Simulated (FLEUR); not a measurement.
**Magnetic state of EuO from several starts**

Does EuO prefer parallel or opposed moments?

Program: FLEUR MaX-R8.1. Level of theory: PBE with U = 6 eV on Eu f; all-electron FLAPW, Dirac cores, scalar-relativistic bands. Results are calculated unless marked as measured.

This is a report of a sequence of runs, with most program output left out.

**1. Starting point**

It takes space group Fm-3m (No. 225, cubic). Conventional cell: a = 5.144 Å, b = 5.144 Å, c = 5.144 Å, α = 90.00°, β = 90.00°, γ = 90.00°. Nearest to Eu lie 6 O at 2.57 Å. O has 6 Eu at 2.57 Å nearest. Farther neighbours and most contacts between anions are not listed.

Coordinates:

```cif
data_structure
_symmetry_space_group_name_H-M 'Fm-3m'
_symmetry_Int_Tables_number 225
_cell_length_a 5.1439
_cell_length_b 5.1439
_cell_length_c 5.1439
_cell_angle_alpha 90.000
_cell_angle_beta 90.000
_cell_angle_gamma 90.000
_cell_volume 136.11
loop_
_atom_site_label
_atom_site_type_symbol
_atom_site_symmetry_multiplicity
_atom_site_Wyckoff_symbol
_atom_site_fract_x
_atom_site_fract_y
_atom_site_fract_z
_atom_site_occupancy
Eu1 Eu 4 a 0.00000 0.00000 0.00000 1
O1 O 4 b 0.50000 0.00000 0.00000 1
```

**2. Order 1, typed as ferro +**

The parallel start comes first: it shows whether parallel moments hold. A Hubbard U acts on the open shell, since semilocal functionals spread its electrons too much.

The file n_mmp_mat seeds the f occupations with whole cubic orbitals by Hund's first rule, so that the U acts from the first pass. inpgen writes inp.xml from crystal.txt; cutoffs, mixing, functional, smearing and local orbitals are then set in the file. The k list default-1 (kpts.xml, not shown) is a Γ-centred 8×8×8 mesh; where the ranks do not divide the number of points, some are split in two of half the weight.

inp.xml

```
<?xml version="1.0" encoding="UTF-8" standalone="no"?>
<fleurInput fleurInputVersion="0.39">
   <comment>
      EuO
   </comment>
   <calculationSetup>
      <cutoffs Kmax="3.6" Gmax="10.8" GmaxXC="10.8" numbands="0"/>
      <scfLoop itmax="120" minDistance="0.0001" maxIterBroyd="15" imix="Anderson" alpha="0.05" precondParam="0.0" spinf="2.0" sdNocoIR="T"/>
      <coreElectrons ctail="T" frcor="F" kcrel="0" coretail_lmax="0"/>
      <xcFunctional name="pbe" relativisticCorrections="F"/>
      <magnetism jspins="2"/>
      <soc l_soc="F" theta="0.0" phi="0.0" spav="F"/>
      <expertModes spex="0" secvar="F"/>
      <geometryOptimization l_f="F" forcealpha="1.0" forcemix="BFGS" epsdisp="0.00001" epsforce="0.00001"/>
      <ldaU l_linMix="F" mixParam="0.05" spinf="1.0"/>
   </calculationSetup>
   <cell>
      <bzIntegration valenceElectrons="23.0" mode="hist" fermiSmearingEnergy="0.00183747">
         <kPointListSelection listName="default-1"/>
         <xi:include xmlns:xi="http://www.w3.org/2001/XInclude" href="kpts.xml"> </xi:include>
      </bzIntegration>
      <xi:include xmlns:xi="http://www.w3.org/2001/XInclude" href="sym.xml"> </xi:include>
      <bulkLattice scale="1.0">
         <bravaisMatrix>
            <row-1>    0.0000000000000000     4.8602811061649698     4.8602811061649698</row-1>
            <row-2>    4.8602811061649698     0.0000000000000000     4.8602811061649698</row-2>
            <row-3>    4.8602811061649698     4.8602811061649698     0.0000000000000000</row-3>
         </bravaisMatrix>
      </bulkLattice>
   </cell>
   <atomSpecies>
      <species name="Europium (7.000" element="Eu" atomicNumber="63">
         <mtSphere radius="2.8" gridPoints="925" logIncrement="0.014"/>
         <atomicCutoffs lmax="10" lnonsphr="8"/>
         <electronConfig flipSpins="F">
            <coreConfig>(1s1/2) (2s1/2) (2p1/2) (2p3/2) (3s1/2) (3p1/2) (3p3/2) (4s1/2) (3d3/2) (3d5/2) (4p1/2) (4p3/2) (4d3/2) (4d5/2)</coreConfig>
            <valenceConfig>(5s1/2) (5p1/2) (5p3/2) (6s1/2) (4f5/2) (4f7/2)</valenceConfig>
            <stateOccupation state="(4f5/2)" spinUp="3.0" spinDown="0.0"/>
            <stateOccupation state="(4f7/2)" spinUp="4.0" spinDown="0.0"/>
         </electronConfig>
         <energyParameters s="6" p="6" d="5" f="4"/>
         <ldaU l="3" U="6.0" J="0.0" l_amf="F"/>
         <lo type="SCLO" l="0" n="5" eDeriv="0"/>
         <lo type="SCLO" l="1" n="5" eDeriv="0"/>
      </species>
      <species name="Oxygen (O)" element="O" atomicNumber="8">
         <mtSphere radius="1.71" gridPoints="565" logIncrement="0.019"/>
         <atomicCutoffs lmax="6" lnonsphr="4"/>
         <electronConfig flipSpins="F">
            <coreConfig>(1s1/2)</coreConfig>
            <valenceConfig>(2s1/2) (2p1/2) (2p3/2)</valenceConfig>
            <stateOccupation state="(2p1/2)" spinUp="0.666667" spinDown="0.666667"/>
            <stateOccupation state="(2p3/2)" spinUp="1.333333" spinDown="1.333333"/>
         </electronConfig>
         <energyParameters s="2" p="2" d="3" f="4"/>
      </species>
   </atomSpecies>
   <atomGroups>
      <atomGroup species="Europium (7.000">
         <relPos label="                   1">.0000000000 .0000000000 .0000000000</relPos>
         <force calculate="T" relaxXYZ="TTT"/>
      </atomGroup>
      <atomGroup species="Oxygen (O)">
         <relPos label="                   2">1.000/2.000 1.000/2.000 1.000/2.000</relPos>
         <force calculate="T" relaxXYZ="TTT"/>
      </atomGroup>
   </atomGroups>
   <output dos="F" band="F" slice="F">
      <bandDOS minEnergy="-.5*Htr" maxEnergy="0.5*Htr" sigma="0.015" storeEVData="T"/>
      <plotting iplot="0" polar="F">
         <plot TwoD="T" vec1="  1.0  0.0  0.0" vec2="  0.0  1.0  0.0" vec3="  0.0  0.0  1.0" zero="  0.0  0.0  0.0" file="plot"/>
      </plotting>
      <moessbauerParams electricFieldGradient="F" isomerShift="F" coreHyperfine="F" valenceHyperfine="F"/>
   </output>
</fleurInput>
```

crystal.txt

```
EuO
&input film=F cartesian=F /
0.00000000000  2.57195000000  2.57195000000
2.57195000000  0.00000000000  2.57195000000
2.57195000000  2.57195000000  0.00000000000
1.8897261246
1.0 1.0 1.0

2
63 0.00000000000  0.00000000000  0.00000000000 : 7.000
8 0.50000000000  0.50000000000  0.50000000000

&kpt div1=8 div2=8 div3=8 gamma=T /
```

Command:

```sh
$ OMP_NUM_THREADS=1 inpgen -f crystal.txt > inpgen.log  # inp.xml is then edited as shown
$ OMP_NUM_THREADS=1 mpirun -n 4 fleur_MPI > fleur.log
```

Wall time 13 s (4 MPI ranks of Arm Neoverse V1, shared host); peak memory 0.22 GiB.

Numbers from this step:

- free energy: -297361.8211 eV
- program's band gap on this mesh (in a metal only a level spacing): 0.3134 eV
- magnetization: 7 μB
- final state: ferromagnetic, with opposed induced moments
- largest moment: 6.952 μB

After 19 cycles the largest moment stands at 6.95 μB.

**3. Start 2: antiferro q=(0,1/2,1/2) +-**

An opposed order shows whether neighbours prefer unlike signs.

The cell is doubled to 4 atoms to hold this order. The mesh is halved along the doubled vector, so that both cells sample the same points. The k list default-1 (kpts.xml, not shown) is a Γ-centred 8×4×8 mesh.

Changes to inp.xml since step 2:

```diff
@@ -17,3 +17,3 @@
    <cell>
-      <bzIntegration valenceElectrons="23.0" mode="hist" fermiSmearingEnergy="0.00183747">
+      <bzIntegration valenceElectrons="46.0" mode="hist" fermiSmearingEnergy="0.00183747">
          <kPointListSelection listName="default-1"/>
@@ -25,4 +25,4 @@
             <row-1>    0.0000000000000000     4.8602811061649698     4.8602811061649698</row-1>
-            <row-2>    4.8602811061649698     0.0000000000000000     4.8602811061649698</row-2>
-            <row-3>    4.8602811061649698     4.8602811061649698     0.0000000000000000</row-3>
+            <row-2>    9.7205622123299396     0.0000000000000000     9.7205622123299396</row-2>
+            <row-3>    9.7205622123299396     4.8602811061649698     4.8602811061649698</row-3>
          </bravaisMatrix>
@@ -39,2 +39,16 @@
             <stateOccupation state="(4f7/2)" spinUp="4.0" spinDown="0.0"/>
+         </electronConfig>
+         <energyParameters s="6" p="6" d="5" f="4"/>
+         <ldaU l="3" U="6.0" J="0.0" l_amf="F"/>
+         <lo type="SCLO" l="0" n="5" eDeriv="0"/>
+         <lo type="SCLO" l="1" n="5" eDeriv="0"/>
+      </species>
+      <species name="Europium (-7.000" element="Eu" atomicNumber="63">
+         <mtSphere radius="2.8" gridPoints="925" logIncrement="0.014"/>
+         <atomicCutoffs lmax="10" lnonsphr="8"/>
+         <electronConfig flipSpins="F">
+            <coreConfig>(1s1/2) (2s1/2) (2p1/2) (2p3/2) (3s1/2) (3p1/2) (3p3/2) (4s1/2) (3d3/2) (3d5/2) (4p1/2) (4p3/2) (4d3/2) (4d5/2)</coreConfig>
+            <valenceConfig>(5s1/2) (5p1/2) (5p3/2) (6s1/2) (4f5/2) (4f7/2)</valenceConfig>
+            <stateOccupation state="(4f5/2)" spinUp="0.0" spinDown="3.0"/>
+            <stateOccupation state="(4f7/2)" spinUp="0.0" spinDown="4.0"/>
          </electronConfig>
@@ -62,4 +76,12 @@
       </atomGroup>
+      <atomGroup species="Europium (-7.000">
+         <relPos label="                   2">.0000000000 1.000/2.000 .0000000000</relPos>
+         <force calculate="T" relaxXYZ="TTT"/>
+      </atomGroup>
       <atomGroup species="Oxygen (O)">
-         <relPos label="                   2">1.000/2.000 1.000/2.000 1.000/2.000</relPos>
+         <relPos label="                   3">1.000/2.000 .0000000000 1.000/2.000</relPos>
+         <force calculate="T" relaxXYZ="TTT"/>
+      </atomGroup>
+      <atomGroup species="Oxygen (O)">
+         <relPos label="                   4">1.000/2.000 1.000/2.000 1.000/2.000</relPos>
          <force calculate="T" relaxXYZ="TTT"/>
```

crystal.txt

```
EuO
&input film=F cartesian=F /
0.00000000000  2.57195000000  2.57195000000
5.14390000000  0.00000000000  5.14390000000
5.14390000000  2.57195000000  2.57195000000
1.8897261246
1.0 1.0 1.0

4
63 0.00000000000  0.00000000000  0.00000000000 : 7.000
63 0.00000000000  0.50000000000  0.00000000000 : -7.000
8 0.50000000000  0.00000000000  0.50000000000
8 0.50000000000  0.50000000000  0.50000000000

&kpt div1=8 div2=4 div3=8 gamma=T /
```

Run time: 73 s. Hardware: 4 MPI ranks; peak memory 0.43 GiB.

Spin moment in the muffin-tin sphere by atom:

| atom | spin moment in the muffin-tin sphere (μB) |
| --- | --- |
| Eu1 | 6.92 |
| Eu2 | -6.92 |
| O3 | 0.03 |
| O4 | -0.03 |

Read from the output:

* free energy: -594723.5985 eV
* program's band gap on this mesh (in a metal only a level spacing): 0.7628 eV
* magnetization: 0 μB
* final state: antiferromagnetic

It lies 21.9 meV a seeded atom over the first start, and its largest moment is 6.92 μB against 6.95 μB.

**4. Run 3 (antiferro q=(0,0,1/2) +-)**

Another pattern of signs weighs the neighbour shells otherwise.

This order needs a doubled cell of 4 atoms. The mesh is halved along the doubled vector, so that both cells sample the same points. The k list default-1 (kpts.xml, not shown) is a Γ-centred 8×8×4 mesh.

Changes to inp.xml since step 3:

```diff
@@ -25,4 +25,4 @@
             <row-1>    0.0000000000000000     4.8602811061649698     4.8602811061649698</row-1>
-            <row-2>    9.7205622123299396     0.0000000000000000     9.7205622123299396</row-2>
-            <row-3>    9.7205622123299396     4.8602811061649698     4.8602811061649698</row-3>
+            <row-2>    4.8602811061649698     0.0000000000000000     4.8602811061649698</row-2>
+            <row-3>    9.7205622123299396     9.7205622123299396     0.0000000000000000</row-3>
          </bravaisMatrix>
@@ -77,3 +77,3 @@
       <atomGroup species="Europium (-7.000">
-         <relPos label="                   2">.0000000000 1.000/2.000 .0000000000</relPos>
+         <relPos label="                   2">.0000000000 .0000000000 1.000/2.000</relPos>
          <force calculate="T" relaxXYZ="TTT"/>
@@ -81,7 +81,4 @@
       <atomGroup species="Oxygen (O)">
-         <relPos label="                   3">1.000/2.000 .0000000000 1.000/2.000</relPos>
-         <force calculate="T" relaxXYZ="TTT"/>
-      </atomGroup>
-      <atomGroup species="Oxygen (O)">
-         <relPos label="                   4">1.000/2.000 1.000/2.000 1.000/2.000</relPos>
+         <relPos label="                   3">1.000/2.000 1.000/2.000 1.000/4.000</relPos>
+         <relPos label="                   4">1.000/2.000 1.000/2.000 -1.000/4.000</relPos>
          <force calculate="T" relaxXYZ="TTT"/>
```

crystal.txt

```
EuO
&input film=F cartesian=F /
0.00000000000  2.57195000000  2.57195000000
2.57195000000  0.00000000000  2.57195000000
5.14390000000  5.14390000000  0.00000000000
1.8897261246
1.0 1.0 1.0

4
63 0.00000000000  0.00000000000  0.00000000000 : 7.000
63 0.00000000000  0.00000000000  0.50000000000 : -7.000
8 0.50000000000  0.50000000000  0.25000000000
8 0.50000000000  0.50000000000  0.75000000000

&kpt div1=8 div2=8 div3=4 gamma=T /
```

Wall time 62 s (4 MPI ranks); peak memory 0.4 GiB; 4.1 min of CPU time.

Spin moment in the muffin-tin sphere by atom:

| atom | spin moment in the muffin-tin sphere (μB) |
| --- | --- |
| Eu1 | 6.93 |
| Eu2 | -6.93 |
| O3 | 0.00 |
| O4 | 0.00 |

Read from the output:

```
free energy                                                       : -594723.6044 eV
program's band gap on this mesh (in a metal only a level spacing) : 0.9188 eV
magnetization                                                     : 0 μB
final state                                                       : antiferromagnetic
```

It lies 18.9 meV a seeded atom over the first start, and its largest moment is 6.93 μB against 6.95 μB.

**5. Run 4 (no spin polarisation)**

A spinless run shows what the cell costs with no moments; under a U that can hold a penalty on part-filled orbitals beside the lost exchange.

The k list default-1 (kpts.xml, not shown) is a Γ-centred 8×8×8 mesh.

inp.xml

```
<?xml version="1.0" encoding="UTF-8" standalone="no"?>
<fleurInput fleurInputVersion="0.39">
   <comment>
      EuO
   </comment>
   <calculationSetup>
      <cutoffs Kmax="3.6" Gmax="10.8" GmaxXC="10.8" numbands="0"/>
      <scfLoop itmax="120" minDistance="0.0001" maxIterBroyd="15" imix="Anderson" alpha="0.05" precondParam="0.0" spinf="2.0" sdNocoIR="T"/>
      <coreElectrons ctail="T" frcor="F" kcrel="0" coretail_lmax="0"/>
      <xcFunctional name="pbe" relativisticCorrections="F"/>
      <magnetism jspins="1"/>
      <soc l_soc="F" theta="0.0" phi="0.0" spav="F"/>
      <expertModes spex="0" secvar="F"/>
      <geometryOptimization l_f="F" forcealpha="1.0" forcemix="BFGS" epsdisp="0.00001" epsforce="0.00001"/>
      <ldaU l_linMix="F" mixParam="0.05" spinf="1.0"/>
   </calculationSetup>
   <cell>
      <bzIntegration valenceElectrons="23.0" mode="hist" fermiSmearingEnergy="0.00183747">
         <kPointListSelection listName="default-1"/>
         <xi:include xmlns:xi="http://www.w3.org/2001/XInclude" href="kpts.xml"> </xi:include>
      </bzIntegration>
      <xi:include xmlns:xi="http://www.w3.org/2001/XInclude" href="sym.xml"> </xi:include>
      <bulkLattice scale="1.0">
         <bravaisMatrix>
            <row-1>    0.0000000000000000     4.8602811061649698     4.8602811061649698</row-1>
            <row-2>    4.8602811061649698     0.0000000000000000     4.8602811061649698</row-2>
            <row-3>    4.8602811061649698     4.8602811061649698     0.0000000000000000</row-3>
         </bravaisMatrix>
      </bulkLattice>
   </cell>
   <atomSpecies>
      <species name="Europium (Eu)" element="Eu" atomicNumber="63">
         <mtSphere radius="2.8" gridPoints="925" logIncrement="0.014"/>
         <atomicCutoffs lmax="10" lnonsphr="8"/>
         <electronConfig flipSpins="F">
            <coreConfig>(1s1/2) (2s1/2) (2p1/2) (2p3/2) (3s1/2) (3p1/2) (3p3/2) (4s1/2) (3d3/2) (3d5/2) (4p1/2) (4p3/2) (4d3/2) (4d5/2)</coreConfig>
            <valenceConfig>(5s1/2) (5p1/2) (5p3/2) (6s1/2) (4f5/2) (4f7/2)</valenceConfig>
            <stateOccupation state="(4f5/2)" spinUp="1.500000" spinDown="1.500000"/>
            <stateOccupation state="(4f7/2)" spinUp="2.000000" spinDown="2.000000"/>
         </electronConfig>
         <energyParameters s="6" p="6" d="5" f="4"/>
         <ldaU l="3" U="6.0" J="0.0" l_amf="F"/>
         <lo type="SCLO" l="0" n="5" eDeriv="0"/>
         <lo type="SCLO" l="1" n="5" eDeriv="0"/>
      </species>
      <species name="Oxygen (O)" element="O" atomicNumber="8">
         <mtSphere radius="1.71" gridPoints="565" logIncrement="0.019"/>
         <atomicCutoffs lmax="6" lnonsphr="4"/>
         <electronConfig flipSpins="F">
            <coreConfig>(1s1/2)</coreConfig>
            <valenceConfig>(2s1/2) (2p1/2) (2p3/2)</valenceConfig>
            <stateOccupation state="(2p1/2)" spinUp="0.666667" spinDown="0.666667"/>
            <stateOccupation state="(2p3/2)" spinUp="1.333333" spinDown="1.333333"/>
         </electronConfig>
         <energyParameters s="2" p="2" d="3" f="4"/>
      </species>
   </atomSpecies>
   <atomGroups>
      <atomGroup species="Europium (Eu)">
         <relPos label="                   1">.0000000000 .0000000000 .0000000000</relPos>
         <force calculate="T" relaxXYZ="TTT"/>
      </atomGroup>
      <atomGroup species="Oxygen (O)">
         <relPos label="                   2">1.000/2.000 1.000/2.000 1.000/2.000</relPos>
         <force calculate="T" relaxXYZ="TTT"/>
      </atomGroup>
   </atomGroups>
   <output dos="F" band="F" slice="F">
      <bandDOS minEnergy="-.5*Htr" maxEnergy="0.5*Htr" sigma="0.015" storeEVData="T"/>
      <plotting iplot="0" polar="F">
         <plot TwoD="T" vec1="  1.0  0.0  0.0" vec2="  0.0  1.0  0.0" vec3="  0.0  0.0  1.0" zero="  0.0  0.0  0.0" file="plot"/>
      </plotting>
      <moessbauerParams electricFieldGradient="F" isomerShift="F" coreHyperfine="F" valenceHyperfine="F"/>
   </output>
</fleurInput>
```

crystal.txt

```
EuO
&input film=F cartesian=F /
0.00000000000  2.57195000000  2.57195000000
2.57195000000  0.00000000000  2.57195000000
2.57195000000  2.57195000000  0.00000000000
1.8897261246
1.0 1.0 1.0

2
63 0.00000000000  0.00000000000  0.00000000000
8 0.50000000000  0.50000000000  0.50000000000

&kpt div1=8 div2=8 div3=8 gamma=T /
```

Run time: 12 s. Hardware: 4 MPI ranks; peak memory 0.2 GiB; 49 s of CPU time.

This step gave:

```yaml
free_energy: -297353.8203 eV
program_s_band_gap_on_this_mesh_in_a_metal_only_a_level_spacing: 0 eV
final_state: non-magnetic (no spin polarisation)
```

It lies 8001 meV a seeded atom over the first start.

**6. The states side by side**

Free energies are divided by the number of seeded atoms, so that cells of unlike size compare. Wavevectors q in the names are fractions of the primitive cell's reciprocal vectors.

Orders:

| start | final state | typed order kept | energy over the lowest (meV a seeded atom) | largest sphere moment (μB) | net moment (μB a primitive cell) | mesh matched | CPU time (s) |
| --- | --- | --- | --- | --- | --- | --- | --- |
| ferro + | ferromagnetic, with opposed induced moments | yes | 0 | 6.952 | 7 | yes | 50.53 |
| antiferro q=(0,1/2,1/2) +- | antiferromagnetic | yes | 21.87 | 6.923 | 0 | yes | 291.3 |
| antiferro q=(0,0,1/2) +- | antiferromagnetic | yes | 18.93 | 6.934 | 0 | yes | 246.9 |
| no spin polarisation | non-magnetic | - | 8001 | 0 | 0 | yes | 48.81 |

**7. Summary of results**

* lowest state found: ferromagnetic (typed ferro +)
* largest site spin moment: 6.95 μB
* next finished state: antiferromagnetic, 18.9 meV a seeded atom higher
* spinless run over the lowest (under a U no clean measure of the moments): 8001 meV a seeded atom

In words: The lowest state found is ferromagnetic, reached from the start ferro +, with moments up to 6.95 μB. The next finished state costs 19 meV a seeded atom. Under a U a spinless run can be left with part-filled orbitals, which the U penalises, or fall into a low-spin state, so its energy is no clean measure of what the moments gain. Only 4 starts were tried; other patterns of signs, canted and longer-period orders were not. The f shell is half filled, so the spin-only picture is fair.

[Logs and program files are shortened in this print: banners, set-up blocks, solver, clock and traceback lines can be left out without a mark of their own.]

[Logs are printed without paths, hosts, clocks, repeated set-up lines and the standing remarks that a program may print on its own settings, such as how far it seeks lower states.]

[Hosts, paths, dates, database ids (printed as entryN), source tags and the programs' standing remarks are cut or masked in the printed files.]

[Where a cell is said to come from a database of computed structures, the database is the Materials Project.]
